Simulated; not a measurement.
# Na2WO4 (Fd-3m): H_O, q = +2

One charge state (+2) of a hydrogen on a lattice site in Na2WO4 (Fd-3m), run in a cell of 56 host atoms with 1 O taken out and 1 H put in.

Program: an electronic-structure code. Level of theory: plane-wave PAW DFT, PBEsol; relaxation and single points of a defect supercell at fixed charge in a uniform background. Results are calculated unless marked as measured.

**1. Starting point**

The cell holds 56 atoms: 16 Na, 8 W, 31 O and 1 H. Cell: a = 9.109 Å, b = 9.109 Å, c = 9.109 Å, α = 90.0°, β = 90.0°, γ = 90.0°. It derives from Na2WO4 (space group Fd-3m). Nearest the centre at fractional (0.387, 0.387, 0.387): H53 at 0.00 Å, W24 at 1.79 Å, Na9 at 2.39 Å, Na1 at 2.39 Å, Na5 at 2.39 Å, O42 at 2.92 Å, O47 at 2.92 Å, O52 at 2.92 Å. The cell carries charge +2.

Known beforehand: the electronic dielectric constant, 2.87, and the static one, 6.09, from a response run on this crystal (DFPT, PBEsol) at that run's own cell.

The cell's shortest repeat is 9.1 Å.

Spin is on, and the cell's moment is fixed at 1 μB.

**2. Relaxing the atoms, PBEsol**

Each atom starts 0.05 Å or so off its site in a random direction: a symmetric start keeps its symmetry, and would miss off-centre moves and Jahn–Teller distortions. Forces are taken at one point at (¼, ¼, ¼). The cell holds 2 electrons fewer than the neutral one, with a uniform background that keeps it neutral on the whole. The electron count is odd, so at least one spin is unpaired; this run locks the moment at 1 μB.

Contents of qp2_M1.relax/input.yaml:

```yaml
crystal:
  lattice:
    - [9.1091061, 0.0, 0.0]
    - [0.0, 9.1091061, 0.0]
    - [0.0, 0.0, 9.1091061]
  atoms:
    - { symbol: Na, position: [0.125, 0.375, 0.375] }
    - { symbol: Na, position: [0.125, 0.875, 0.875] }
    - { symbol: Na, position: [0.625, 0.375, 0.875] }
    - { symbol: Na, position: [0.625, 0.875, 0.375] }
    - { symbol: Na, position: [0.375, 0.125, 0.375] }
    - { symbol: Na, position: [0.375, 0.625, 0.875] }
    - { symbol: Na, position: [0.875, 0.125, 0.875] }
    - { symbol: Na, position: [0.875, 0.625, 0.375] }
    - { symbol: Na, position: [0.375, 0.375, 0.125] }
    - { symbol: Na, position: [0.375, 0.875, 0.625] }
    - { symbol: Na, position: [0.875, 0.375, 0.625] }
    - { symbol: Na, position: [0.875, 0.875, 0.125] }
    - { symbol: Na, position: [0.125, 0.125, 0.125] }
    - { symbol: Na, position: [0.125, 0.625, 0.625] }
    - { symbol: Na, position: [0.625, 0.125, 0.625] }
    - { symbol: Na, position: [0.625, 0.625, 0.125] }
    - { symbol: W, position: [0.25, 0.25, 0.75] }
    - { symbol: W, position: [0.25, 0.75, 0.25] }
    - { symbol: W, position: [0.75, 0.25, 0.25] }
    - { symbol: W, position: [0.75, 0.75, 0.75] }
    - { symbol: W, position: [0.0, 0.0, 0.5] }
    - { symbol: W, position: [0.0, 0.5, 0.0] }
    - { symbol: W, position: [0.5, 0.0, 0.0] }
    - { symbol: W, position: [0.5, 0.5, 0.5] }
    - { symbol: O, position: [0.36328797, 0.13671203, 0.63671203] }
    - { symbol: O, position: [0.36328797, 0.63671203, 0.13671203] }
    - { symbol: O, position: [0.86328797, 0.13671203, 0.13671203] }
    - { symbol: O, position: [0.86328797, 0.63671203, 0.63671203] }
    - { symbol: O, position: [0.13671203, 0.36328797, 0.63671203] }
    - { symbol: O, position: [0.13671203, 0.86328797, 0.13671203] }
    - { symbol: O, position: [0.63671203, 0.36328797, 0.13671203] }
    - { symbol: O, position: [0.63671203, 0.86328797, 0.63671203] }
    - { symbol: O, position: [0.13671203, 0.13671203, 0.86328797] }
    - { symbol: O, position: [0.13671203, 0.63671203, 0.36328797] }
    - { symbol: O, position: [0.63671203, 0.13671203, 0.36328797] }
    - { symbol: O, position: [0.63671203, 0.63671203, 0.86328797] }
    - { symbol: O, position: [0.36328797, 0.36328797, 0.86328797] }
    - { symbol: O, position: [0.36328797, 0.86328797, 0.36328797] }
    - { symbol: O, position: [0.86328797, 0.36328797, 0.36328797] }
    - { symbol: O, position: [0.86328797, 0.86328797, 0.86328797] }
    - { symbol: O, position: [0.38671203, 0.11328797, 0.11328797] }
    - { symbol: O, position: [0.38671203, 0.61328797, 0.61328797] }
    - { symbol: O, position: [0.88671203, 0.11328797, 0.61328797] }
    - { symbol: O, position: [0.88671203, 0.61328797, 0.11328797] }
    - { symbol: O, position: [0.11328797, 0.38671203, 0.11328797] }
    - { symbol: O, position: [0.11328797, 0.88671203, 0.61328797] }
    - { symbol: O, position: [0.61328797, 0.38671203, 0.61328797] }
    - { symbol: O, position: [0.61328797, 0.88671203, 0.11328797] }
    - { symbol: O, position: [0.11328797, 0.11328797, 0.38671203] }
    - { symbol: O, position: [0.11328797, 0.61328797, 0.88671203] }
    - { symbol: O, position: [0.61328797, 0.11328797, 0.88671203] }
    - { symbol: O, position: [0.61328797, 0.61328797, 0.38671203] }
    - { symbol: H, position: [0.38671203, 0.38671203, 0.38671203] }
    - { symbol: O, position: [0.38671203, 0.88671203, 0.88671203] }
    - { symbol: O, position: [0.88671203, 0.38671203, 0.88671203] }
    - { symbol: O, position: [0.88671203, 0.88671203, 0.38671203] }
  host:
    repeats: [1, 1, 1]
    atoms:
      - { symbol: Na, position: [0.125, 0.375, 0.375] }
      - { symbol: Na, position: [0.125, 0.875, 0.875] }
      # ... 54 more atoms of the perfect host
total_charge: 2
basis:
  ecutwfc: 420
  xc_grid: 2
hamiltonian:
  xc: pbesol
kpoints:
  mp_grid: { grid: [1, 1, 1], shift: [0.25, 0.25, 0.25] }
magnetization:
  spin_polarized: true
  initial_magnetization: 1
  spin_locking: { lock_magnetization: hard }
scf:
  occupations: { method: fixed }
  max_iter: 60
output:
  forces: true
  charged_corrections:
    epsilon: 2.87
    static_epsilon: 6.09
    defect_position: [0.386712, 0.386712, 0.386712]
relax:
  f_tol: 0.02
  max_steps: 80
  random_displacement: { amplitude: 0.05, seed: 7067 }
checkpoint:
  write: "../qp2_M1.relax.run"
  compress: false
  write_wavefunctions: true
  write_every: 100000
```

On the command line:

```bash
$ dft run input.yaml --threads 4 --pin off --max-ram 7536MiB --backend cpu --events-out ev --progress --plain --runs-dir out
```

Numbers of over 12 decimals in the logs are rounded to 6 here.

Log:

```text
[... repeated set-up lines and file paths are left out, and long positions are rounded to six places ...]
Engine: dft, aarch64-unknown-linux-gnu
Pseudopotentials: kind: paw
Pseudopotential: Na, paw, valence charge 9, recommended cutoff 420 eV (normal), Na.paw
Pseudopotential: W, paw, valence charge 14, recommended cutoff 420 eV (normal), W.paw
Pseudopotential: O, paw, valence charge 6, recommended cutoff 420 eV (normal), O.paw
Pseudopotential: H, paw, valence charge 1, recommended cutoff 420 eV (normal), H.paw
Functional definition: PBEsol
  exchange = pbesol_x
  correlation = pbesol_c
Crystal: 56 atoms, lattice volume = 755.835 Å³
Basis set: ecut = 420 eV, 14771 PW (Γ), exchange–correlation on 128×128×128 points (8 copies of the dense FFT grid, shifted against one another)
Bands: 277, of which v1, the nominal top of the filled ones, is band 221 counted from 1 (220 counted from 0)
Symmetry: 1 space group operations
k-points: 1
Non-local potential: Na, projectors of the file, l = 0: 3, l = 1: 2, l = 2: 1
Non-local potential: W, projectors of the file, l = 0: 3, l = 1: 2, l = 2: 2, l = 3: 1
Non-local potential: O, projectors of the file, l = 0: 2, l = 1: 2, l = 2: 1
Non-local potential: H, projectors of the file, l = 0: 2, l = 1: 1
PAW form: soft (Blöchl's): semilocal exchange-correlation on the pseudo side does not see the compensation charge
PAW frozen core: Na, regenerated for the run's functional, and the local potential with it (the file was generated under x = pbe(κ = 0.804, μ = 0.219515), c = pbe(β = 0.066725))
PAW frozen core: W, regenerated for the run's functional, and the local potential with it (the file was generated under x = pbe(κ = 0.804, μ = 0.219515), c = pbe(β = 0.066725))
PAW frozen core: O, regenerated for the run's functional, and the local potential with it (the file was generated under x = pbe(κ = 0.804, μ = 0.219515), c = pbe(β = 0.066725))
PAW one-centre angular grid: Na, 110 points (default); XC on 64 Gauss nodes
PAW one-centre angular grid: W, 590 points (default); XC on 64 Gauss nodes
PAW one-centre angular grid: O, 110 points (default); XC on 64 Gauss nodes
PAW one-centre angular grid: H, 110 points (default); XC on 64 Gauss nodes
Initial density: superposition of atomic densities (chi_scale 0.1, normalization cell, long waves kept (reshape's long-wave potential 0.30 eV rms))
Starting moments: Σ|m| = 1 μB on 56 of 56 sites
Initial wavefunctions: pseudopotential atomic-orbital guess
Functional: x = pbesol(κ = 0.804, μ = 0.123457), c = pbesol(β = 0.046)
SCF iter   1: F=—  HF=-123169.636893 eV  |F-HF|=—  |Δ(HF+E_count)|=         —  Δρ=5.93e-2 (↑5.76e-2 ↓5.93e-2)  dr2=1.72e2  dr2_m=2.62e-1  M=1.000 μB ∫|m|=1.060 μB  β_m=0.30  ethr=3.10e-3  ⟨swp⟩=5.0  Hψ=1400  notcnv=0  defer=106
preconditioner: auto → Resta (q_TF=auto, 2.494 Å⁻¹)  ε∞=3.7  [insulator: Δε(μ)=0.066 eV  Ē_g=12.911 eV  n_scr=202 (ndim 8)  ℏωp=21.3 eV  f_vac=0.000  ε∞_Penn≈3.7]
spin=Collinear: Resta preconditioning applied to the charge; magnetization (m = ρ↑ − ρ↓) channel mixes plain (no charge-response kernel on spin).
SCF iter   2: F=—  HF=-123134.481371 eV  |F-HF|=—  |Δ(HF+E_count)|=    3.52e1  Δρ=3.49e-2 (↑3.21e-2 ↓3.49e-2)  dr2=5.10e1  dr2_m=1.75e-1  M=1.000 μB ∫|m|=1.100 μB  β_m=0.43  ethr=3.10e-3  ⟨swp⟩=3.0  Hψ=949  notcnv=0  defer=106
SCF iter   3: F=—  HF=-123120.654013 eV  |F-HF|=—  |Δ(HF+E_count)|=    1.38e1  Δρ=2.65e-2 (↑1.54e-2 ↓2.65e-2)  dr2=1.63e1  dr2_m=4.80e-1  M=1.000 μB ∫|m|=1.187 μB  β_m=0.44  ethr=3.10e-3  ⟨swp⟩=3.0  Hψ=1186  notcnv=0  defer=107
SCF iter   4: F=—  HF=-123117.852617 eV  |F-HF|=—  |Δ(HF+E_count)|=    2.80e0  Δρ=1.78e-2 (↑9.51e-3 ↓1.78e-2)  dr2=6.76e0  dr2_m=3.35e-1  M=1.000 μB ∫|m|=1.214 μB  β_m=0.46  ethr=3.10e-3  ⟨swp⟩=2.0  Hψ=828  notcnv=0  defer=108
SCF iter   5: F=—  HF=-123117.039637 eV  |F-HF|=—  |Δ(HF+E_count)|=   8.13e-1  Δρ=1.71e-2 (↑7.04e-3 ↓1.71e-2)  dr2=4.85e0  dr2_m=3.03e-1  M=1.000 μB ∫|m|=1.229 μB  β_m=0.42  ethr=1.53e-3  ⟨swp⟩=2.0  Hψ=829  notcnv=0  defer=108
SCF iter   6: F=—  HF=-123116.554358 eV  |F-HF|=—  |Δ(HF+E_count)|=   4.85e-1  Δρ=1.14e-2 (↑3.72e-3 ↓1.14e-2)  dr2=1.75e0  dr2_m=1.83e-1  M=1.000 μB ∫|m|=1.232 μB  β_m=0.44  ethr=1.10e-3  ⟨swp⟩=2.0  Hψ=670  notcnv=0  defer=108
SCF iter   7: F=—  HF=-123116.429672 eV  |F-HF|=—  |Δ(HF+E_count)|=   1.25e-1  Δρ=6.76e-3 (↑3.15e-3 ↓6.76e-3)  dr2=6.84e-1  dr2_m=5.01e-2  M=1.000 μB ∫|m|=1.206 μB  β_m=0.41  ethr=3.96e-4  ⟨swp⟩=2.0  Hψ=687  notcnv=0  defer=108
SCF iter   8: F=—  HF=-123116.377616 eV  |F-HF|=—  |Δ(HF+E_count)|=   5.21e-2  Δρ=8.42e-3 (↑1.75e-3 ↓8.42e-3)  dr2=9.37e-1  dr2_m=1.12e-1  M=1.000 μB ∫|m|=1.229 μB  β_m=0.43  ethr=1.55e-4  ⟨swp⟩=2.0  Hψ=639  notcnv=0  defer=109
SCF iter   9: F=—  HF=-123116.384830 eV  |F-HF|=—  |Δ(HF+E_count)|=   7.21e-3  Δρ=5.48e-3 (↑1.05e-3 ↓5.48e-3)  dr2=3.34e-1  dr2_m=4.98e-2  M=1.000 μB ∫|m|=1.223 μB  β_m=0.38  ethr=1.55e-4  ⟨swp⟩=2.0  Hψ=454  notcnv=0  defer=108
SCF iter  10: F=—  HF=-123116.379974 eV  |F-HF|=—  |Δ(HF+E_count)|=   4.86e-3  Δρ=4.19e-3 (↑7.22e-4 ↓4.19e-3)  dr2=2.03e-1  dr2_m=2.97e-2  M=1.000 μB ∫|m|=1.222 μB  β_m=0.41  ethr=7.56e-5  ⟨swp⟩=1.5  Hψ=450  notcnv=0  defer=108
SCF iter  11: F=—  HF=-123116.378869 eV  |F-HF|=—  |Δ(HF+E_count)|=   1.11e-3  Δρ=4.45e-3 (↑4.53e-4 ↓4.45e-3)  dr2=2.11e-1  dr2_m=3.38e-2  M=1.000 μB ∫|m|=1.222 μB  β_m=0.37  ethr=4.61e-5  ⟨swp⟩=1.5  Hψ=450  notcnv=0  defer=106
SCF iter  12: F=—  HF=-123116.373964 eV  |F-HF|=—  |Δ(HF+E_count)|=   4.91e-3  Δρ=2.62e-3 (↑3.06e-4 ↓2.62e-3)  dr2=7.37e-2  dr2_m=1.19e-2  M=1.000 μB ∫|m|=1.223 μB  β_m=0.34  ethr=4.61e-5  ⟨swp⟩=1.5  Hψ=450  notcnv=0  defer=106
SCF iter  13: F=—  HF=-123116.376737 eV  |F-HF|=—  |Δ(HF+E_count)|=   2.77e-3  Δρ=6.37e-3 (↑2.11e-4 ↓6.37e-3)  dr2=4.27e-1  dr2_m=6.78e-2  M=1.000 μB ∫|m|=1.234 μB  β_m=0.25  ethr=1.67e-5  ⟨swp⟩=1.5  Hψ=520  notcnv=0  defer=108  recentre
SCF iter  14: F=—  HF=-123116.372790 eV  |F-HF|=—  |Δ(HF+E_count)|=   3.95e-3  Δρ=1.10e-3 (↑1.76e-4 ↓1.10e-3)  dr2=8.78e-3  dr2_m=2.24e-3  M=1.000 μB ∫|m|=1.220 μB  β_m=0.24  ethr=1.67e-5  ⟨swp⟩=1.0  Hψ=449  notcnv=0  defer=106
SCF iter  15: F=—  HF=-123116.374555 eV  |F-HF|=—  |Δ(HF+E_count)|=   1.76e-3  Δρ=1.54e-3 (↑1.63e-4 ↓1.54e-3)  dr2=2.09e-2  dr2_m=4.26e-3  M=1.000 μB ∫|m|=1.219 μB  β_m=0.17  ethr=1.99e-6  ⟨swp⟩=1.0  Hψ=554  notcnv=0  defer=106  recentre
SCF iter  16: F=—  HF=-123116.374807 eV  |F-HF|=—  |Δ(HF+E_count)|=   2.53e-4  Δρ=9.24e-4 (↑1.27e-4 ↓9.24e-4)  dr2=9.26e-3  dr2_m=1.46e-3  M=1.000 μB ∫|m|=1.222 μB  β_m=0.18  ethr=1.99e-6  ⟨swp⟩=2.0  Hψ=545  notcnv=0  defer=106
[...]
SCF iter  10: F=—  HF=-123117.628556 eV  |F-HF|=—  |Δ(HF+E_count)|=   8.13e-7  Δρ=2.70e-5 (↑8.40e-6 ↓2.70e-5)  dr2=7.02e-6  dr2_m=1.23e-6  M=1.000 μB ∫|m|=1.246 μB  β_m=0.24  ethr=2.75e-9  ⟨swp⟩=2.0  Hψ=522  notcnv=0  defer=101
SCF iter  11: F=—  HF=-123117.628556 eV  |F-HF|=—  |Δ(HF+E_count)|=   1.49e-7  Δρ=9.12e-6 (↑5.23e-6 ↓9.12e-6)  dr2=9.29e-7  dr2_m=1.77e-7  M=1.000 μB ∫|m|=1.246 μB  β_m=0.31  ethr=1.59e-9  ⟨swp⟩=1.5  Hψ=537  notcnv=0  defer=101
SCF iter  12: F=—  HF=-123117.628556 eV  |F-HF|=—  |Δ(HF+E_count)|=   1.55e-7  Δρ=4.17e-6 (↑3.28e-6 ↓4.17e-6)  dr2=2.14e-7  dr2_m=3.71e-8  M=1.000 μB ∫|m|=1.246 μB  β_m=0.45  ethr=2.11e-10  ⟨swp⟩=2.0  Hψ=573  notcnv=0  defer=101
SCF iter  13: F=—  HF=-123117.628556 eV  |F-HF|=—  |Δ(HF+E_count)|=   7.45e-8  Δρ=4.17e-6 (↑1.59e-6 ↓4.17e-6)  dr2=2.06e-7  dr2_m=2.43e-8  M=1.000 μB ∫|m|=1.246 μB  β_m=0.42  ethr=2.27e-11  ⟨swp⟩=3.0  Hψ=1396  notcnv=0
SCF iter  14: F=—  HF=-123117.628556 eV  |F-HF|=—  |Δ(HF+E_count)|=   1.03e-8  Δρ=3.05e-6 (↑8.01e-7 ↓3.05e-6)  dr2=1.09e-7  dr2_m=1.42e-8  M=1.000 μB ∫|m|=1.246 μB  β_m=0.37  ethr=4.67e-11  ⟨swp⟩=2.0  Hψ=556  notcnv=0  defer=101
iter 15 did not close the SCF: its close was put off for a magnetic moment that had not settled (scf_convergence_deferred on its scf_iter line)
SCF iter  15: F=-123117.628556 eV  HF=-123117.628556 eV  |F-HF|=2.46e-8  |Δ(HF+E_count)|=  4.37e-11  Δρ=1.78e-6 (↑4.84e-7 ↓1.78e-6)  dr2=3.61e-8  dr2_m=5.01e-9  M=1.000 μB ∫|m|=1.246 μB  β_m=0.32  ethr=2.27e-11  ⟨swp⟩=2.0  Hψ=951  notcnv=0
iter 16 did not close the SCF: its close was put off for a magnetic moment that had not settled (scf_convergence_deferred on its scf_iter line)
SCF iter  16: F=-123117.628556 eV  HF=-123117.628556 eV  |F-HF|=2.30e-9  |Δ(HF+E_count)|=  9.90e-10  Δρ=7.36e-7 (↑3.13e-7 ↓7.36e-7)  dr2=6.25e-9  dr2_m=8.96e-10  M=1.000 μB ∫|m|=1.246 μB  β_m=0.36  ethr=8.18e-12  ⟨swp⟩=1.0  Hψ=1015  notcnv=0
iter 17 did not close the SCF: its close was put off for a magnetic moment that had not settled (scf_convergence_deferred on its scf_iter line)
SCF iter  17: F=-123117.628556 eV  HF=-123117.628556 eV  |F-HF|=7.84e-9  |Δ(HF+E_count)|=   1.14e-9  Δρ=1.03e-6 (↑2.37e-7 ↓1.03e-6)  dr2=1.12e-8  dr2_m=1.79e-9  M=1.000 μB ∫|m|=1.246 μB  β_m=0.30  ethr=1.42e-12  ⟨swp⟩=1.0  Hψ=1145  notcnv=0
iter 18 did not close the SCF: its close was put off for a magnetic moment that had not settled (scf_convergence_deferred on its scf_iter line)
SCF iter  18: F=-123117.628556 eV  HF=-123117.628556 eV  |F-HF|=2.15e-9  |Δ(HF+E_count)|=  2.91e-10  Δρ=5.29e-7 (↑1.93e-7 ↓5.29e-7)  dr2=3.30e-9  dr2_m=4.51e-10  M=1.000 μB ∫|m|=1.246 μB  β_m=0.27  ethr=1.42e-12  ⟨swp⟩=1.0  Hψ=1024  notcnv=0
SCF iter  19: F=-123117.628556 eV  HF=-123117.628556 eV  |F-HF|=5.53e-10  |Δ(HF+E_count)|=  1.16e-10  Δρ=2.97e-7 (↑1.45e-7 ↓2.97e-7)  dr2=1.09e-9  dr2_m=1.31e-10  M=1.000 μB ∫|m|=1.246 μB  ethr=1.00e-12  ⟨swp⟩=1.0  Hψ=1015  notcnv=0
SCF 6 converged in 19 iterations: F = -123117.628556 eV  dr2 = 1.09e-9
relax step   6: F+E_penalty+E_count = -123117.62855641 eV  Δ(F+E_penalty+E_count) = -5.083e-4 eV  max|allowed force component| = 1.185e-2 eV/Å  Δτ_max = 0.0154 Å  (19 SCF iters, accepted)
NSCF: frozen V_eff on 1 k-points
the band table was solved once a step of the walk had ended and its energy, with any forces and stress, was formed, with the checks that follow a solve (2250 applications of the Hamiltonian). They found nothing against the state; [...]
SCF converged after 19 iterations
Stability checked in part: among states of this total moment the steps that led to this state did not find it unstable. No probe was made; neither looks for a lower state of another moment (fixed_total_moment; see scf.lower_state_search)
Magnetization: 1.0000 μB (221.0000 up, 220.0000 down)
Absolute magnetization: 1.2468 μB (∫|ρ↑−ρ↓|, with the PAW one-centre terms)
Spin contamination: 0.0014 ħ² per cell (⟨S²⟩ above its minimum at these occupations)
Per-site moments (μB) at R_I (Å): [(0.000157864, 0.948994), (0.000244889, 0.974669), (0.000158078, 0.973536), [... 53 left out ...]
Free energy (F): -123117.628556 eV
Harris-Foulkes:  -123117.628556 eV  (|F-HF|=5.53e-10)
Internal energy: -123117.628556 eV  (E = F + TS)
E sigma→0 (E₀):  -123117.628556 eV
Fermi energy:    4.244002 (↑ 4.193416, ↓ 4.244002) eV
--- Per-component energies (eV) ---
  E_band       = -5839.126103
  E_kinetic    = 10903.911893
  E_local      = -40273.183737  (includes V_loc(G=0)·N_el)
  E_nonlocal   = 3371.486296
  E_hartree    = 14226.782126
  E_xc         = -4967.551821
  E_vxc        = -5563.176283  (∫ρ·V_xc dr)
  E_paw        = -76256.038349  (= ΣΔE_a)
  E_vpaw       = -2731.803542  (= ΣTr[D̂ρ^β])
  E_aug_tail   = 0.074994  (compensation charges beyond the density's cutoff)
  E_ewald      = -30126.853321
  E_core_change = 3.743363  (= ΣΔE_core)
  E_smearing   = -0.000000  (= −TS)
  E_closure    = -0.000000  (closes the sum)
  E_deformation_potential = 28.295018  (in the stress; not in F)
  Σ components = -123117.628556   (vs F -123117.628556, Δ=0.00e0)
--- Forces (eV/Å), atoms counted from 1 ---
  atom   1  Na     0.00024345     0.00534265    -0.00139680
  atom   2  Na    -0.00133374     0.00012505    -0.00172839
  [... 2 atoms left out ...]
  atom   5  Na    -0.00864406     0.00525604     0.00275509
  [... 3 atoms left out ...]
  atom   9  Na    -0.00346027     0.00238317     0.00315369
  [... 14 atoms left out ...]
  atom  24  W      0.00542749     0.00749224     0.00824702
  atom  25  O      0.00185614     0.00201627     0.00076693
  atom  26  O      0.00238381    -0.00083872     0.00050897
  [... 15 atoms left out ...]
  atom  42  O      0.00546882    -0.00363931    -0.00448745
  [... 4 atoms left out ...]
  atom  47  O      0.00408629     0.00817839     0.00061040
  [... 4 atoms left out ...]
  atom  52  O     -0.00261031     0.00407543     0.00870066
  atom  53  H      0.00091615    -0.00820718    -0.00722114
  [... 3 atoms left out ...]
  max |Σ_I F_I| component: 1.74e-4 eV/Å
--- Charged-cell corrections in eV (Makov–Payne, q = +2.000 e, ε = 6.090) ---
  F (periodic)     = -123117.628556  (uncorrected; the corrections below are reported, never added to it)
  E_corr1          = +1.472969  (monopole, q²α_M/2εL)
  F Makov-Payne    = -123116.155587  (F + E_corr1; no measured alignment; for a localised charge, not one spread in a band: unchecked)
  no potential alignment in this run, which stands beside a crystal: run the host's input off dft write-host-input, and read the two finished runs by dft place-levels (neither reads a slab, a wire or a sheet, whose cell leaves a vacuum)
--- Band table (eV) ---
  k-point 0 ↑: bands = ["-69.0828", "-68.5382", "-68.5382", "-68.5380", [... 269 left out ...] "14.3227", "14.3236", "14.5213", "14.5220"]
  k-point 0 ↓: bands = ["-69.0830", "-68.5446", "-68.5445", "-68.5444", [... 269 left out ...] "14.3363", "14.3372", "14.5308", "14.5316"]
--- Relaxed structure (6 steps of the walk, 6 accepted, 0 SCFs on fresh bases) ---
  F+E_penalty+E_count = -123117.62855641 eV   max|allowed force component| = 1.185e-2 eV/Å
  atoms:
    - { symbol: Na, position: [0.105321, 0.369268, 0.370171] }
    - { symbol: Na, position: [0.125566, 0.874412, 0.875133] }
    [... 2 atoms left out ...]
    - { symbol: Na, position: [0.370454, 0.104424, 0.369768] }
    [... 3 atoms left out ...]
    - { symbol: Na, position: [0.370302, 0.369173, 0.105137] }
    [... 14 atoms left out ...]
    - { symbol: W, position: [0.510018, 0.509629, 0.510217] }
    - { symbol: O, position: [0.366393, 0.140352, 0.626885] }
    - { symbol: O, position: [0.366447, 0.626165, 0.140994] }
    [... 15 atoms left out ...]
    - { symbol: O, position: [0.392229, 0.617152, 0.617720] }
    [... 4 atoms left out ...]
    - { symbol: O, position: [0.617212, 0.391219, 0.617374] }
    [... 4 atoms left out ...]
    - { symbol: O, position: [0.617450, 0.616679, 0.391925] }
    - { symbol: H, position: [0.399276, 0.399914, 0.400360] }
    [... 3 atoms left out ...]
```

The job ended after 5.2 min (4 threads of Arm Neoverse V1, shared host; peak memory 2.4 GiB).

Step by step:

```csv
step,energy less that of the first step (eV),largest force component (eV/Å)
1,0.0000,3.5066
2,-1.0928,0.7330
3,-1.2181,0.2194
4,-1.2377,0.1980
5,-1.2535,0.0478
6,-1.2541,0.0119
```

The atoms that moved most (Å, from the sites as typed, ahead of the random displacement, the mean shift of all atoms taken out):

```csv
atom,dx,dy,dz,length
H53,0.111,0.123,0.122,0.206
Na5,-0.045,-0.184,-0.050,0.196
Na9,-0.047,-0.050,-0.184,0.196
Na1,-0.183,-0.049,-0.047,0.195
W24,0.087,0.091,0.090,0.155
O39,-0.099,0.031,0.030,0.109
O37,0.029,0.030,-0.098,0.107
O38,0.029,-0.098,0.029,0.106
```

The largest force component ends at 0.0119 eV/Å, within the tolerance of 0.02 eV/Å. The energy fell by 1.25 eV, counted from the randomly displaced start.

Neighbours of H53 at the end:

```csv
atom,distance (Å)
W24,1.737
Na1,2.706
Na9,2.717
Na5,2.719
O42,2.800
O52,2.803
O47,2.803
O34,3.145
O29,3.145
O26,3.149
O25,3.152
O31,3.160
O35,3.161
```

[end of part 1 of 2]

[Logs are printed without paths, hosts, clocks, repeated set-up lines and the standing remarks that a program may print on its own settings, such as how far it seeks lower states.]

[Hosts, paths, dates, database ids (printed as entryN), source tags and the programs' standing remarks are cut or masked in the printed files.]

[A defect's name tells the site on which it was built; relaxed atoms can leave that site.]

[For some hosts the program warned that the k-mesh of the response run may be too coarse for force constants and the static dielectric constant; such warnings are not shown here.]
